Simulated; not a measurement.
**Charge state 0 of Li_i (void) in BP (F-43m)**

Aim: the structure, spin and electronic states of Li_i (void) in BP (F-43m) with charge 0. The model is a cell of 54 host atoms with 1 Li put in.

Main program and level: unnamed code; plane-wave PAW DFT, r2SCAN; relaxation and single points of a defect supercell.

### 1. The structure

The cell holds 55 atoms: 27 B, 27 P and 1 Li. Cell: a = 9.623 Å, b = 9.623 Å, c = 9.623 Å, α = 60.0°, β = 60.0°, γ = 60.0°. It derives from BP (space group F-43m). Nearest the centre at fractional (0.750, 0.083, 0.750): Li55 at 0.00 Å, B41 at 1.96 Å, B5 at 1.96 Å, B37 at 1.96 Å, B47 at 1.96 Å, P52 at 2.27 Å, P36 at 2.27 Å, P54 at 2.27 Å.

Coordinates:

```xyz
55
Lattice="0.0000 6.8046 6.8046 6.8046 0.0000 6.8046 6.8046 6.8046 0.0000" Properties=species:S:1:pos:R:3 pbc="T T T"
B     0.0000    0.0000    0.0000
P     3.4023    3.4023    3.4023
B     2.2682    2.2682    0.0000
P     5.6705    5.6705    3.4023
B     4.5364    4.5364    0.0000
P     7.9386    7.9386    3.4023
B     2.2682    0.0000    2.2682
P     5.6705    3.4023    5.6705
B     4.5364    2.2682    2.2682
P     7.9386    5.6705    5.6705
B     6.8046    4.5364    2.2682
P    10.2068    7.9386    5.6705
B     4.5364    0.0000    4.5364
P     7.9386    3.4023    7.9386
B     6.8046    2.2682    4.5364
P    10.2068    5.6705    7.9386
B     9.0727    4.5364    4.5364
P    12.4750    7.9386    7.9386
B     0.0000    2.2682    2.2682
P     3.4023    5.6705    5.6705
B     2.2682    4.5364    2.2682
P     5.6705    7.9386    5.6705
B     4.5364    6.8046    2.2682
P     7.9386   10.2068    5.6705
B     2.2682    2.2682    4.5364
P     5.6705    5.6705    7.9386
B     4.5364    4.5364    4.5364
P     7.9386    7.9386    7.9386
B     6.8046    6.8046    4.5364
P    10.2068   10.2068    7.9386
B     4.5364    2.2682    6.8046
P     7.9386    5.6705   10.2068
B     6.8046    4.5364    6.8046
P    10.2068    7.9386   10.2068
B     9.0727    6.8046    6.8046
P    12.4750   10.2068   10.2068
B     0.0000    4.5364    4.5364
P     3.4023    7.9386    7.9386
B     2.2682    6.8046    4.5364
P     5.6705   10.2068    7.9386
B     4.5364    9.0727    4.5364
P     7.9386   12.4750    7.9386
B     2.2682    4.5364    6.8046
P     5.6705    7.9386   10.2068
B     4.5364    6.8046    6.8046
P     7.9386   10.2068   10.2068
B     6.8046    9.0727    6.8046
P    10.2068   12.4750   10.2068
B     4.5364    4.5364    9.0727
P     7.9386    7.9386   12.4750
B     6.8046    6.8046    9.0727
P    10.2068   10.2068   12.4750
B     9.0727    9.0727    9.0727
P    12.4750   12.4750   12.4750
Li    5.6705   10.2068    5.6705
```

Screening for the image-charge correction: ε∞ = 9.31, ε0 = 9.42, computed on the host (DFPT, PBEsol, on the r2SCAN cell), and a cell off the functional's own equilibrium shifts the ionic part.

The cell's shortest repeat is 9.6 Å.

The total moment is held at 1 μB.

### 2. Relaxing the atoms, r2SCAN

Random displacements of about 0.05 Å break the site symmetry at the start, so that the relaxation can reach a distorted minimum if there is one. Forces are taken on a 2×2×2 shifted mesh. The electron count is odd, so at least one spin is unpaired; this run locks the moment at 1 μB.

Input file q0_M1.relax/input.yaml:

```yaml
crystal:
  lattice:
    - [0.0, 2.26818541, 2.26818541]
    - [2.26818541, 0.0, 2.26818541]
    - [2.26818541, 2.26818541, 0.0]
  atoms:
    - { symbol: B, position: [0.0, 0.0, 0.0] }
    - { symbol: P, position: [0.75, 0.75, 0.75] }
  supercell: [3, 3, 3]
  defects: [{ interstitial: { symbol: Li, position: [0.75, 0.083333, 0.75] } }]
basis:
  ecutwfc: 500
  xc_grid: 2
hamiltonian:
  xc: r2scan
  pseudopotentials: { kind: paw, paw: { folder: soft_1 } }
kpoints:
  mp_grid: { grid: [2, 2, 2], shift: [0.5, 0.5, 0.5] }
magnetization:
  spin_polarized: true
  initial_magnetization: 1
  spin_locking: { lock_magnetization: hard }
scf:
  occupations: { method: fixed }
  max_iter: 100
output:
  forces: true
  charged_corrections: { epsilon: 9.31, static_epsilon: 9.42 }
relax:
  f_tol: 0.02
  max_steps: 80
  random_displacement: { amplitude: 0.05, seed: 1716 }
checkpoint:
  write: "../q0_M1.relax.run"
  compress: false
  write_wavefunctions: true
  write_every: 100000
```

The run is started by

```
> dft run input.yaml --threads 4 --pin off --max-ram 7536MiB --backend cpu --events-out ev --progress --plain --runs-dir out
```

Numbers of over 12 decimals in the logs are rounded to 6 here.

Log:

```text
[... repeated set-up lines and file paths are left out, and long positions are rounded to six places ...]
Warning: This run holds its total moment fixed (magnetization.spin_locking.lock_magnetization: hard) and mixes its density by anderson or broyden (scf.mixing.algorithm, typed or taken by auto). [...]
Engine: dft, aarch64-unknown-linux-gnu
Pseudopotentials: kind: paw
Pseudopotential: B, paw, valence charge 3, recommended cutoff 500 eV (meta_gga), soft_1/B.paw
Pseudopotential: P, paw, valence charge 5, recommended cutoff 500 eV (meta_gga), soft_1/P.paw
Pseudopotential: Li, paw, valence charge 3, recommended cutoff 500 eV (meta_gga), soft_1/Li.paw
Functional definition: r2SCAN
  parameter k0 = 0.174
  parameter k1 = 0.065
  parameter a1 = 4.9479
  exchange = r2scan_x(k0 = k0, k1 = k1, a1 = a1)
  correlation = r2scan_c
Crystal: 55 atoms, lattice volume = 630.129 Å³
Basis set: ecut = 500 eV, 16049 PW (Γ), exchange–correlation on 144×144×144 points (8 copies of the dense FFT grid, shifted against one another)
Bands: 165, of which v1, the nominal top of the filled ones, is band 110 counted from 1 (109 counted from 0)
Symmetry: 1 space group operations
k-points: 4 of 8 (time reversal used)
Non-local potential: B, projectors of the file, l = 0: 2, l = 1: 2, l = 2: 1
Non-local potential: P, projectors of the file, l = 0: 2, l = 1: 2, l = 2: 1
Non-local potential: Li, projectors of the file, l = 0: 3, l = 1: 2, l = 2: 1
PAW form: soft (Blöchl's): semilocal exchange-correlation on the pseudo side does not see the compensation charge
PAW frozen core: B, regenerated for the run's functional (the file was generated under x = pbe(κ = 0.804, μ = 0.219515), c = pbe(β = 0.066725))
PAW frozen core: P, regenerated for the run's functional (the file was generated under x = pbe(κ = 0.804, μ = 0.219515), c = pbe(β = 0.066725))
PAW one-centre angular grid: B, 302 points (default); XC on 223 of its mesh's 2233 points in the sphere
PAW one-centre angular grid: P, 302 points (default); XC on 160 Gauss nodes
PAW one-centre angular grid: Li, 302 points (default); XC on 295 of its mesh's 2161 points in the sphere
Initial density: superposition of atomic densities (chi_scale 0.1, normalization cell, long waves kept (reshape's long-wave potential 0.07 eV rms))
Starting moments: Σ|m| = 1 μB on 55 of 55 sites
Initial wavefunctions: pseudopotential atomic-orbital guess
Functional: x = r2scan, c = r2scan; τ floored in thin density (d = 2e-4 eV/Å³)
SCF iter   1: F=—  HF=-24963.273886 eV  |F-HF|=—  |Δ(HF+E_count)|=         —  Δρ=4.32e-2 (↑4.27e-2 ↓4.32e-2)  dr2=5.48e1  dr2_τ=1.45e0  dr2_m=3.62e-3  M=1.000 μB ∫|m|=1.000 μB  β_m=1.20  ethr=3.10e-3  ⟨swp⟩=6.2  Hψ=4680  notcnv=0  defer=410
preconditioner: auto → Resta (q_TF=auto, 2.288 Å⁻¹)  ε∞=4.5  [insulator: Δε(μ)=0.020 eV  Ē_g=11.726 eV  n_scr=136 (ndim 8)  ℏωp=21.8 eV  f_vac=0.000  ε∞_Penn≈4.5]
spin=Collinear: Resta preconditioning applied to the charge; magnetization (m = ρ↑ − ρ↓) channel mixes plain (no charge-response kernel on spin).
SCF iter   2: F=—  HF=-24955.883810 eV  |F-HF|=—  |Δ(HF+E_count)|=    7.39e0  Δρ=2.97e-2 (↑2.96e-2 ↓2.97e-2)  dr2=2.44e1  dr2_τ=4.78e-2  dr2_m=2.14e-4  M=1.000 μB ∫|m|=1.008 μB  β_m=1.20  ethr=3.10e-3  ⟨swp⟩=2.8  Hψ=2159  notcnv=0  defer=418  κ⁻¹=1.0e0(r=1)
SCF iter   3: F=—  HF=-24952.074412 eV  |F-HF|=—  |Δ(HF+E_count)|=    3.81e0  Δρ=1.04e-2 (↑1.04e-2 ↓1.03e-2)  dr2=2.51e0  dr2_τ=1.01e-2  dr2_m=3.18e-4  M=1.000 μB ∫|m|=1.019 μB  β_m=1.20  ethr=3.10e-3  ⟨swp⟩=3.9  Hψ=1931  notcnv=0  defer=410  κ⁻¹=5.7e-2(r=2)
SCF iter   4: F=—  HF=-24951.986160 eV  |F-HF|=—  |Δ(HF+E_count)|=   8.83e-2  Δρ=5.49e-3 (↑5.49e-3 ↓5.49e-3)  dr2=8.02e-1  dr2_τ=2.39e-3  dr2_m=3.04e-5  M=1.000 μB ∫|m|=1.018 μB  β_m=1.20  ethr=1.15e-3  ⟨swp⟩=2.9  Hψ=1638  notcnv=0  defer=418  κ⁻¹=6.4e-3(r=3)
SCF iter   5: F=—  HF=-24951.949886 eV  |F-HF|=—  |Δ(HF+E_count)|=   3.63e-2  Δρ=9.92e-4 (↑9.82e-4 ↓9.92e-4)  dr2=2.20e-2  dr2_τ=4.94e-4  dr2_m=1.11e-4  M=1.000 μB ∫|m|=1.018 μB  β_m=1.20  ethr=3.66e-4  ⟨swp⟩=3.6  Hψ=1878  notcnv=0  defer=425  κ⁻¹=1.8e-4(r=4)
SCF iter   6: F=—  HF=-24951.951315 eV  |F-HF|=—  |Δ(HF+E_count)|=   1.43e-3  Δρ=7.92e-4 (↑7.83e-4 ↓7.92e-4)  dr2=1.01e-2  dr2_τ=2.23e-4  dr2_m=4.76e-6  M=1.000 μB ∫|m|=1.016 μB  β_m=1.20  ethr=1.01e-5  ⟨swp⟩=3.0  Hψ=1595  notcnv=0  defer=428  κ⁻¹=8.0e-5(r=5)
SCF iter   7: F=—  HF=-24951.955539 eV  |F-HF|=—  |Δ(HF+E_count)|=   4.22e-3  Δρ=2.35e-4 (↑2.35e-4 ↓2.08e-4)  dr2=9.29e-4  dr2_τ=1.22e-5  dr2_m=1.88e-5  M=1.000 μB ∫|m|=1.015 μB  β_m=1.20  ethr=4.60e-6  ⟨swp⟩=3.5  Hψ=1913  notcnv=0  defer=428  κ⁻¹=7.4e-6(r=6)
SCF iter   8: F=—  HF=-24951.955529 eV  |F-HF|=—  |Δ(HF+E_count)|=   1.01e-5  Δρ=1.55e-4 (↑1.55e-4 ↓1.52e-4)  dr2=4.06e-4  dr2_τ=4.18e-6  dr2_m=2.37e-6  M=1.000 μB ∫|m|=1.015 μB  β_m=1.20  ethr=4.24e-7  ⟨swp⟩=1.9  Hψ=1297  notcnv=0  defer=428  κ⁻¹=4.2e-6(r=7)
SCF iter   9: F=—  HF=-24951.955711 eV  |F-HF|=—  |Δ(HF+E_count)|=   1.82e-4  Δρ=2.75e-5 (↑2.39e-5 ↓2.75e-5)  dr2=9.00e-6  dr2_τ=2.23e-7  dr2_m=7.93e-7  M=1.000 μB ∫|m|=1.015 μB  β_m=1.20  ethr=1.85e-7  ⟨swp⟩=2.4  Hψ=1795  notcnv=0  defer=428  κ⁻¹=4.7e-7(r=8)
SCF iter  10: F=—  HF=-24951.955717 eV  |F-HF|=—  |Δ(HF+E_count)|=   5.98e-6  Δρ=1.16e-5 (↑1.16e-5 ↓1.13e-5)  dr2=2.96e-6  dr2_τ=1.46e-7  dr2_m=3.47e-8  M=1.000 μB ∫|m|=1.015 μB  β_m=1.20  ethr=4.11e-9  ⟨swp⟩=4.5  Hψ=3410  notcnv=0  κ⁻¹=8.3e-8(r=8)
SCF iter  11: F=-24951.955714 eV  HF=-24951.955714 eV  |F-HF|=3.80e-7  |Δ(HF+E_count)|=   2.71e-6  Δρ=4.45e-6 (↑4.19e-6 ↓4.45e-6)  dr2=3.04e-7  dr2_τ=3.31e-8  dr2_m=9.18e-9  M=1.000 μB ∫|m|=1.015 μB  ethr=1.35e-9  ⟨swp⟩=3.5  Hψ=2959  notcnv=0
SCF 1 converged in 11 iterations: F = -24951.955714 eV  dr2 = 3.04e-7
  greatest PAW one-centre occupation: 0.999 electrons in one spin orbital (limit 2), on the Li atom at site 54 (counted from 0), in its partial waves of l = 0
relax step   1: F+E_penalty+E_count = -24951.95571401 eV  Δ(F+E_penalty+E_count) = +0.000e0 eV  max|allowed force component| = 2.724e0 eV/Å  Δτ_max = 0.0000 Å  (11 SCF iters, dr2 threshold 1.00e-5 eV, accepted)
[... the SCF cycles and remarks between the steps are left out from here to the last step ...]
relax step   2: F+E_penalty+E_count = -24953.31122888 eV  Δ(F+E_penalty+E_count) = -1.356e0 eV  max|allowed force component| = 1.335e0 eV/Å  Δτ_max = 0.0659 Å  (7 SCF iters, dr2 threshold 1.00e-4 eV, accepted)
relax step   3: F+E_penalty+E_count = -24953.71458735 eV  Δ(F+E_penalty+E_count) = -4.034e-1 eV  max|allowed force component| = 6.417e-2 eV/Å  Δτ_max = 0.0455 Å  (6 SCF iters, dr2 threshold 1.00e-4 eV, accepted)
relax step   4: F+E_penalty+E_count = -24953.71547751 eV  Δ(F+E_penalty+E_count) = -8.902e-4 eV  max|allowed force component| = 1.532e-2 eV/Å  Δτ_max = 0.0026 Å  (8 SCF iters, accepted)
relax step   5: F+E_penalty+E_count = -24953.71560821 eV  Δ(F+E_penalty+E_count) = -1.307e-4 eV  max|allowed force component| = 1.298e-2 eV/Å  Δτ_max = 0.0009 Å  (8 SCF iters, accepted)
SCF iter   1: F=—  HF=-24953.715742 eV  |F-HF|=—  |Δ(HF+E_count)|=         —  Δρ=1.08e-4 (↑1.08e-4 ↓7.69e-5)  dr2=1.96e-4  dr2_τ=1.81e-5  dr2_m=1.19e-5  M=1.000 μB ∫|m|=1.012 μB  β_m=1.20  ethr=9.90e-7  ⟨swp⟩=4.9  Hψ=2614  notcnv=0  defer=428
SCF iter   2: F=—  HF=-24953.715849 eV  |F-HF|=—  |Δ(HF+E_count)|=   1.07e-4  Δρ=7.70e-5 (↑7.70e-5 ↓5.81e-5)  dr2=1.24e-4  dr2_τ=1.43e-7  dr2_m=2.11e-6  M=1.000 μB ∫|m|=1.012 μB  β_m=1.20  ethr=8.95e-8  ⟨swp⟩=2.0  Hψ=2192  notcnv=0  defer=428  κ⁻¹=1.0e0(r=1)
SCF iter   3: F=—  HF=-24953.715840 eV  |F-HF|=—  |Δ(HF+E_count)|=   9.30e-6  Δρ=3.90e-5 (↑3.72e-5 ↓3.90e-5)  dr2=4.02e-5  dr2_τ=4.96e-8  dr2_m=4.80e-8  M=1.000 μB ∫|m|=1.013 μB  β_m=1.20  ethr=5.64e-8  ⟨swp⟩=2.0  Hψ=1806  notcnv=0  defer=427  κ⁻¹=2.1e-1(r=2)
SCF iter   4: F=—  HF=-24953.715637 eV  |F-HF|=—  |Δ(HF+E_count)|=   2.02e-4  Δρ=2.03e-5 (↑9.26e-6 ↓2.03e-5)  dr2=4.89e-6  dr2_τ=1.65e-8  dr2_m=3.33e-7  M=1.000 μB ∫|m|=1.013 μB  β_m=1.20  ethr=1.84e-8  ⟨swp⟩=2.0  Hψ=1651  notcnv=0  defer=426  κ⁻¹=2.7e-2(r=3)
SCF iter   5: F=—  HF=-24953.715641 eV  |F-HF|=—  |Δ(HF+E_count)|=   3.48e-6  Δρ=6.22e-6 (↑6.22e-6 ↓4.75e-6)  dr2=5.22e-7  dr2_τ=1.83e-9  dr2_m=3.36e-8  M=1.000 μB ∫|m|=1.012 μB  β_m=1.20  ethr=2.23e-9  ⟨swp⟩=2.1  Hψ=1807  notcnv=0  defer=426  κ⁻¹=1.8e-3(r=4)
SCF iter   6: F=—  HF=-24953.715641 eV  |F-HF|=—  |Δ(HF+E_count)|=   3.64e-7  Δρ=2.92e-6 (↑2.92e-6 ↓2.74e-6)  dr2=1.38e-7  dr2_τ=5.88e-10  dr2_m=8.65e-9  M=1.000 μB ∫|m|=1.012 μB  β_m=1.20  ethr=2.38e-10  ⟨swp⟩=2.4  Hψ=1809  notcnv=0  defer=426  κ⁻¹=1.0e-3(r=5)
SCF iter   7: F=—  HF=-24953.715641 eV  |F-HF|=—  |Δ(HF+E_count)|=   1.18e-7  Δρ=1.17e-6 (↑1.17e-6 ↓1.03e-6)  dr2=2.24e-8  dr2_τ=1.16e-10  dr2_m=2.01e-9  M=1.000 μB ∫|m|=1.012 μB  β_m=1.20  ethr=4.57e-11  ⟨swp⟩=4.5  Hψ=3730  notcnv=0  κ⁻¹=2.2e-4(r=6)
SCF iter   8: F=-24953.715641 eV  HF=-24953.715641 eV  |F-HF|=8.37e-10  |Δ(HF+E_count)|=   1.98e-8  Δρ=5.41e-7 (↑4.89e-7 ↓5.41e-7)  dr2=6.56e-9  dr2_τ=2.56e-11  dr2_m=1.19e-10  M=1.000 μB ∫|m|=1.012 μB  ethr=1.02e-11  ⟨swp⟩=3.9  Hψ=3153  notcnv=0
SCF 6 converged in 8 iterations: F = -24953.715641 eV  dr2 = 6.56e-9
relax step   6: F+E_penalty+E_count = -24953.71564142 eV  Δ(F+E_penalty+E_count) = -3.321e-5 eV  max|allowed force component| = 1.849e-2 eV/Å  Δτ_max = 0.0023 Å  (8 SCF iters, accepted)
NSCF: frozen V_eff on 4 k-points
the band table was solved once a step of the walk had ended and its energy, with any forces and stress, was formed, with the checks that follow a solve (7873 applications of the Hamiltonian). They found nothing against the state; [...]
iter 1 solved again at ethr=2.99e-12 eV; its pass at ethr=3.10e-3 eV (dr2=6.55e-9 eV) is discarded
SCF iter   1: F=—  HF=-24953.715641 eV  |F-HF|=—  |Δ(HF+E_count)|=         —  Δρ=5.41e-7 (↑4.88e-7 ↓5.41e-7)  dr2=6.55e-9  dr2_τ=2.55e-11  dr2_m=1.21e-10  M=1.000 μB ∫|m|=1.012 μB  β_m=1.20  ethr=2.99e-12  ⟨swp⟩=1.0  Hψ=3672  notcnv=0
SCF iter   2: F=-24953.715641 eV  HF=-24953.715641 eV  |F-HF|=2.40e-10  |Δ(HF+E_count)|=  2.11e-10  Δρ=3.87e-7 (↑3.87e-7 ↓3.72e-7)  dr2=3.75e-9  dr2_τ=1.32e-11  dr2_m=1.57e-11  M=1.000 μB ∫|m|=1.012 μB  ethr=2.99e-12  ⟨swp⟩=2.4  Hψ=2223  notcnv=0
SCF 7 converged in 2 iterations: F = -24953.715641 eV  dr2 = 3.75e-9
NSCF: frozen V_eff on 4 k-points
the band table was solved once a step of the walk had ended and its energy, with any forces and stress, was formed, with the checks that follow a solve (4855 applications of the Hamiltonian). They found nothing against the state; [...]
SCF converged after 2 iterations
Stability not checked: this state was not tested for a lower state beside it, because the mixer in use, unlike msr1, does not test its closes by its own steps (another_mixer; see scf.mixing.algorithm and scf.lower_state_search)
Magnetization: 1.0000 μB (110.0000 up, 109.0000 down)
Absolute magnetization: 1.0135 μB (∫|ρ↑−ρ↓|, with the PAW one-centre terms)
Spin contamination: 0.0003 ħ² per cell (⟨S²⟩ above its minimum at these occupations)
Per-site moments (μB) at R_I (Å): [(0.00548543, 0.805723), (0.00447934, 0.807200), (0.00657549, 0.804710), [... 52 left out ...]
Free energy (F): -24953.715641 eV
Harris-Foulkes:  -24953.715641 eV  (|F-HF|=2.40e-10)
Internal energy: -24953.715641 eV  (E = F + TS)
E sigma→0 (E₀):  -24953.715641 eV
Fermi energy:    11.020211 (↑ 11.021838, ↓ 9.064485) eV
--- Per-component energies (eV) ---
  E_band       = 459.420256
  E_kinetic    = 3287.936206
  E_local      = -1734.336158  (includes V_loc(G=0)·N_el)
  E_nonlocal   = 1030.902636
  E_hartree    = 500.385040
  E_xc         = -2754.457758
  E_vxc        = -2962.546018  (∫ρ·V_xc dr)
  E_paw        = -17457.305052  (= ΣΔE_a)
  E_vpaw       = -297.769679  (= ΣTr[D̂ρ^β])
  E_aug_tail   = 0.000148  (compensation charges beyond the density's cutoff)
  E_vtau       = 134.463057  (kinetic-family band-sum trace: ∫τ·v_τ [+ j·A + Jᵃ·Aᵃ] dr)
  E_ewald      = -7823.890022
  E_core_change = -2.950681  (= ΣΔE_core)
  E_smearing   = -0.000000  (= −TS)
  E_closure    = -0.000000  (closes the sum)
  Σ components = -24953.715641   (vs F -24953.715641, Δ=0.00e0)
--- Forces (eV/Å), atoms counted from 1 ---
  atom   1  B      0.00395529     0.00174679    -0.00309806
  atom   2  P     -0.01027185     0.00082010     0.00946660
  [... 2 atoms left out ...]
  atom   5  B      0.00881132     0.01270065    -0.01353780
  [... 16 atoms left out ...]
  atom  22  P     -0.00060648     0.00023374    -0.00568925
  [... 1 atom left out ...]
  atom  24  P     -0.00016579     0.01813517    -0.01296964
  [... 11 atoms left out ...]
  atom  36  P     -0.00602969     0.01145630    -0.00258074
  atom  37  B      0.01387640    -0.01030749    -0.00374382
  [... 3 atoms left out ...]
  atom  41  B      0.00660936    -0.01524256     0.00508038
  [... 5 atoms left out ...]
  atom  47  B     -0.01045434    -0.00609031     0.00751508
  [... 4 atoms left out ...]
  atom  52  P     -0.00170586    -0.00379356     0.00808634
  [... 1 atom left out ...]
  atom  54  P     -0.01847917     0.00397844     0.01629951
  atom  55  Li    -0.00284540     0.00349692     0.00281793
  max |Σ_I F_I| component: 1.78e-3 eV/Å
--- Band table (eV; the first three rows and the last of 8) ---
  k-point 0 ↑: bands = ["-38.3427", "-6.8678", "-5.8456", "-5.2068", [... 157 left out ...] "15.7457", "15.7746", "16.8160", "16.8259"]
  k-point 1 ↑: bands = ["-38.3427", "-6.5209", "-6.1786", "-5.8346", [... 157 left out ...] "15.7834", "15.8604", "15.9021", "15.9354"]
  [... further k-points left out ...]
--- Relaxed structure (6 steps of the walk, 6 accepted, 0 SCFs on fresh bases) ---
  F+E_penalty+E_count = -24953.71564142 eV   max|allowed force component| = 1.849e-2 eV/Å
  atoms:
    - { symbol: B, position: [0.000533, 0.000589, 0.000510] }
    - { symbol: P, position: [0.249549, 0.249941, 0.250215] }
    [... 2 atoms left out ...]
    - { symbol: B, position: [0.006071, -0.001755, 0.664251] }
    [... 16 atoms left out ...]
    - { symbol: P, position: [0.579512, 0.253459, 0.579428] }
    [... 1 atom left out ...]
    - { symbol: P, position: [0.579160, 0.254090, 0.919873] }
    [... 11 atoms left out ...]
    - { symbol: P, position: [0.579197, 0.913132, 0.920037] }
    - { symbol: B, position: [0.664669, -0.002240, 0.006212] }
    [... 3 atoms left out ...]
    - { symbol: B, position: [0.664442, -0.002175, 0.664634] }
    [... 5 atoms left out ...]
    - { symbol: B, position: [0.664194, 0.339643, 0.664860] }
    [... 4 atoms left out ...]
    - { symbol: P, position: [0.919838, 0.912793, 0.579718] }
    [... 1 atom left out ...]
    - { symbol: P, position: [0.919662, 0.912793, 0.920638] }
    - { symbol: Li, position: [0.749710, 0.083412, 0.749964] }
```

The job ended after 7.1 min (4 threads of Arm Neoverse V1, shared host; peak memory 3.6 GiB).

Relaxation path:

| step | energy less that of the first step (eV) | largest force component (eV/Å) |
| --- | --- | --- |
| 1 | 0.0000 | 2.7243 |
| 2 | -1.3555 | 1.3355 |
| 3 | -1.7589 | 0.0642 |
| 4 | -1.7598 | 0.0153 |
| 5 | -1.7599 | 0.0130 |
| 6 | -1.7599 | 0.0185 |

The atoms that moved most (Å, from the sites as typed, ahead of the random displacement, the mean shift of all atoms taken out):

```
atom      dx      dy      dz  length
 P24   0.050  -0.004   0.001   0.051
 P40  -0.004   0.001   0.050   0.050
 P52  -0.050   0.000  -0.003   0.050
 P36   0.000  -0.003  -0.050   0.050
 P22  -0.002  -0.050   0.000   0.050
 P54   0.001   0.050  -0.004   0.050
  B5  -0.028   0.027   0.031   0.050
 B47   0.031  -0.027   0.028   0.050
```

The largest force component ends at 0.0185 eV/Å, within the tolerance of 0.02 eV/Å. The energy fell by 1.76 eV, counted from the randomly displaced start.

Neighbours of Li55 at the end:

```
atom  distance (Å)
 B41         2.013
 B47         2.013
 B37         2.013
  B5         2.014
 P24         2.318
 P54         2.318
 P40         2.318
 P22         2.319
 P36         2.319
 P52         2.319
```

(Part 1 of 2 ends here.)

[Logs are printed without paths, hosts, clocks, repeated set-up lines and the standing remarks that a program may print on its own settings, such as how far it seeks lower states.]

[Hosts, paths, dates, database ids (printed as entryN), source tags and the programs' standing remarks are cut or masked in the printed files.]

[A defect's name tells the site on which it was built; relaxed atoms can leave that site.]

[For some hosts the program warned that the k-mesh of the response run may be too coarse for force constants and the static dielectric constant; such warnings are not shown here.]
